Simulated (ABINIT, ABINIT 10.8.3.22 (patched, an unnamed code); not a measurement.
# NaCl (Fm-3m): G0W0 on several meshes in ABINIT

Wanted: mesh dependence and cost of G0W0 for NaCl (Fm-3m).

Calculated with ABINIT 10.8.3.22 (patched build); PBE and many-body steps on it, plane waves.

Most raw output is cut from this account.

The database entry behind the starting cell differs from later determinations by our own check (an axis about 0.4 % short against later determinations), so it need not match the best structure at ambient conditions.

## Step 1: Starting point

The structure is cubic, space group Fm-3m (No. 225). The conventional cell has a = 5.620 Å, b = 5.620 Å, c = 5.620 Å, α = 90.00°, β = 90.00°, γ = 90.00°. Nearest to Na lie 6 Cl at 2.81 Å. Nearest to Cl lie 6 Na at 2.81 Å. Farther neighbours and most contacts between anions are not listed.

Coordinates:

```cif
data_structure
_symmetry_space_group_name_H-M 'Fm-3m'
_symmetry_Int_Tables_number 225
_cell_length_a 5.6200
_cell_length_b 5.6200
_cell_length_c 5.6200
_cell_angle_alpha 90.000
_cell_angle_beta 90.000
_cell_angle_gamma 90.000
_cell_volume 177.50
loop_
_atom_site_label
_atom_site_type_symbol
_atom_site_symmetry_multiplicity
_atom_site_Wyckoff_symbol
_atom_site_fract_x
_atom_site_fract_y
_atom_site_fract_z
_atom_site_occupancy
Na1 Na 4 a 0.00000 0.00000 0.00000 1
Cl1 Cl 4 b 0.50000 0.00000 0.00000 1
```

The cell and positions come from the Crystallography Open Database and are kept as given unless a step says otherwise.

## Step 2: Empty states on the mesh, 4×4×4 mesh, 88 bands

This step: ABINIT 10.8.3.22 (patched build); DFT, PBE, plane waves, norm-conserving pseudopotentials.

The sums over transitions need many empty states on a uniform mesh; this step solves for them.

Contents of run.abi:

```
acell 3*1.0 Angstrom
rprim 
  0.000000000000 2.810000000000 2.810000000000
  2.810000000000 0.000000000000 2.810000000000
  2.810000000000 2.810000000000 0.000000000000
ntypat 2
znucl 11 17
natom 2
typat 1 2
xred 
  0.000000000000 0.000000000000 0.000000000000
  0.500000000000 0.500000000000 0.500000000000
pp_dirpath "pseudos"
pseudos "Na.upf, Cl.upf"
ecut 38
ngkpt 4 4 4
nshiftk 1
shiftk 0 0 0
kptopt 1
chksymbreak 0
iscf -2
irdden 1
istwfk *1
nband 88
nbdbuf 8
tolwfr 1e-09
nstep 60
prtvol 0
indata_prefix "in"
outdata_prefix "out"
tmpdata_prefix "tmp"
```

On the command line:

```sh
$ abinit run.abi > log
```

The job ended after 52 s (1 MPI rank of Arm Neoverse V1, shared host; peak memory 0.1 GiB).

Numbers from this step:

```
gap                                                           : 5.150 eV
k of the valence top                                          : 0, 0, 0
k of the conduction bottom                                    : 0, 0, 0
least direct gap                                              : 5.150 eV
k points computed                                             : 8
lowest point of the top converged band, above the valence top : 76.1511 eV
```

On this mesh the gap is 5.150 eV.

The density comes from a self-consistent run that is not shown.

## Step 3: Screening, 4×4×4 mesh, 37 bands, screening to 114.3 eV

The RPA dielectric matrix is built and inverted for each q.

This step: RPA screening on PBE, plane waves, norm-conserving pseudopotentials.

run.abi: that of step 2 with these lines changed.

```diff
@@ -20,10 +20,11 @@
 chksymbreak 0
-iscf -2
-irdden 1
 istwfk *1
-nband 88
-nbdbuf 8
-tolwfr 1e-09
-nstep 60
-prtvol 0
+occopt 1
+irdwfk 1
+optdriver 3
+nband 37
+ecuteps 4.2
+inclvkb 2
+awtr 1
+symchi 1
 indata_prefix "in"
```

On the command line:

```sh
$ abinit run.abi > log
```

Elapsed: 14 s, on 1 MPI rank; peak memory 0.19 GiB.

Numbers from this step:

| Quantity | Value |
| --- | --- |
| ε∞ with local fields, on this mesh, along the program's q direction | 2.360 |
| the same without local fields | 2.774 |
| plasma frequency | 22.30 eV |
| plane waves in the screening matrix | 113 |

Local fields lower ε∞ by 15 %. On a Γ-centred mesh this coarse the value itself is usually too large, while a short band sum pulls it down.

## Step 4: 4×4×4

The self-energy is evaluated for the states that the input lists, and the levels follow from it, in one-shot runs by the linearised quasiparticle equation.

This step: G0W0 on PBE, plane waves, norm-conserving pseudopotentials.

run.abi: that of step 3 with these lines changed.

```diff
@@ -23,8 +23,15 @@
 irdwfk 1
-optdriver 3
+optdriver 4
 nband 37
+gwcalctyp 0
+ecutsigx 38
+symsigma 1
+nkptgw 1
+kptgw 
+  0.0000000000 0.0000000000 0.0000000000
+bdgw 
+  6 12
 ecuteps 4.2
-inclvkb 2
-awtr 1
-symchi 1
+irdscr 1
+ppmodel 1
 indata_prefix "in"
```

On the command line:

```sh
$ abinit run.abi > log
```

It took 4.3 s on 1 MPI rank; peak memory 0.23 GiB.

This step gave:

```
G0W0 gap on the points computed              : 7.917 eV
starting gap on the mesh                     : 5.150 eV
k of the valence top                         : 0, 0, 0
k of the conduction bottom                   : 0, 0, 0
Z at the valence top                         : 0.816
Z at the conduction bottom                   : 0.867
least direct G0W0 gap on the computed points : 7.917 eV
```

The gap on the mesh goes from 5.15 eV to 7.92 eV, a correction of +2.77 eV.

## Step 5: Empty states on the mesh, 2×2×2 mesh, 41 bands

This step: DFT, PBE, plane waves, norm-conserving pseudopotentials.

run.abi: that of step 4 with these lines changed.

```diff
@@ -15,3 +15,3 @@
 ecut 38
-ngkpt 4 4 4
+ngkpt 2 2 2
 nshiftk 1
@@ -20,18 +20,10 @@
 chksymbreak 0
+iscf -2
+irdden 1
 istwfk *1
-occopt 1
-irdwfk 1
-optdriver 4
-nband 37
-gwcalctyp 0
-ecutsigx 38
-symsigma 1
-nkptgw 1
-kptgw 
-  0.0000000000 0.0000000000 0.0000000000
-bdgw 
-  6 12
-ecuteps 4.2
-irdscr 1
-ppmodel 1
+nband 41
+nbdbuf 4
+tolwfr 1e-09
+nstep 60
+prtvol 0
 indata_prefix "in"
```

On the command line:

```sh
$ abinit run.abi > log
```

The job ended after 8.2 s (1 MPI rank; peak memory 0.07 GiB).

Numbers from this step:

* gap: 5.150 eV
* k of the valence top: 0, 0, 0
* k of the conduction bottom: 0, 0, 0
* least direct gap: 5.150 eV
* k points computed: 3
* lowest point of the top converged band, above the valence top: 39.41 eV

On this mesh the gap is 5.150 eV.

## Step 6: Screening, 2×2×2 mesh, 37 bands, screening to 114.3 eV

This step: RPA screening on PBE, plane waves, norm-conserving pseudopotentials.

run.abi: that of step 5 with these lines changed.

```diff
@@ -20,10 +20,11 @@
 chksymbreak 0
-iscf -2
-irdden 1
 istwfk *1
-nband 41
-nbdbuf 4
-tolwfr 1e-09
-nstep 60
-prtvol 0
+occopt 1
+irdwfk 1
+optdriver 3
+nband 37
+ecuteps 4.2
+inclvkb 2
+awtr 1
+symchi 1
 indata_prefix "in"
```

On the command line:

```sh
$ abinit run.abi > log
```

It took 3 s on 1 MPI rank; peak memory 0.12 GiB.

This step gave:

```
ε∞ with local fields, on this mesh, along the program's q direction : 2.977
the same without local fields                                       : 3.450
plasma frequency                                                    : 22.30 eV
plane waves in the screening matrix                                 : 113
```

## Step 7: 2×2×2

This step: G0W0 on PBE, plane waves, norm-conserving pseudopotentials.

run.abi: that of step 6 with these lines changed.

```diff
@@ -23,8 +23,15 @@
 irdwfk 1
-optdriver 3
+optdriver 4
 nband 37
+gwcalctyp 0
+ecutsigx 38
+symsigma 1
+nkptgw 1
+kptgw 
+  0.0000000000 0.0000000000 0.0000000000
+bdgw 
+  6 12
 ecuteps 4.2
-inclvkb 2
-awtr 1
-symchi 1
+irdscr 1
+ppmodel 1
 indata_prefix "in"
```

On the command line:

```sh
$ abinit run.abi > log
```

Elapsed: 2.9 s, on 1 MPI rank; peak memory 0.15 GiB.

This step gave:

```yaml
g0w0_gap_on_the_points_computed: 7.608 eV
starting_gap_on_the_mesh: 5.150 eV
k_of_the_valence_top: 0, 0, 0
k_of_the_conduction_bottom: 0, 0, 0
z_at_the_valence_top: 0.818
z_at_the_conduction_bottom: 0.861
least_direct_g0w0_gap_on_the_computed_points: 7.608 eV
```

Against G0W0 in ABINIT (4×4×4 mesh, 37 bands, screening to 114.3 eV, Godby-Needs plasmon pole), the gap moves by −0.309 eV.

## Step 8: Side by side

Times are wall times on 1 MPI rank of Arm Neoverse V1, shared host, good to a factor of about two. A run's time includes the screening step that it read.

| run | mesh | bands | screening cutoff (eV) | DFT gap (eV) | gap on the mesh (eV) | direct (eV) | ε∞ used | time |
| --- | --- | --- | --- | --- | --- | --- | --- | --- |
| 4×4×4 | 4×4×4 | 37 | 114.3 | 5.150 | 7.917 | 7.917 | 2.36 | 18 s |
| 2×2×2 | 2×2×2 | 37 | 114.3 | 5.150 | 7.608 | 7.608 | 2.98 | 5.9 s |

## Step 9: What came out

* 4×4×4: 7.917 eV
* 2×2×2: 7.608 eV
* known limits: not at the basis limit; coarse k mesh

In words: 2×2×2: −0.309 eV against 4×4×4. Bands and cutoff are finite, so the gap is not at the basis limit. The miss can reach some tenths of an eV and take either sign; the mesh is an error of its own. In the G0W0 runs levels were corrected at 1 k point alone, so a gap called «on the mesh» is the least over those, and an edge elsewhere would be missed. The 4×4×4 mesh is coarse for this cell, which bears on the long-range parts of exchange and screening.

[Paths, hosts, dates, memory and timing lines, banners, echoed tables and standing remarks are left out of the program output.]

[Logs are printed without paths, hosts, clocks, repeated set-up lines and the standing remarks that a program may print on its own settings, such as how far it seeks lower states.]

[Runs of the session that timed out or met a known fault of the program may be left out.]

[Hosts, paths, dates, database ids (printed as entryN), source tags and the programs' standing remarks are cut or masked in the printed files.]

[G0W0 gaps are taken among the corrected bands and points alone; a level outside them can change the order at an edge.]

[Where the unnamed code stands beside ABINIT at settings called matched, ABINIT's density can come from a denser mesh and the files from another edition; pairs whose starting gaps differed by over 0.03 eV were left out, so agreement reads better than it is.]
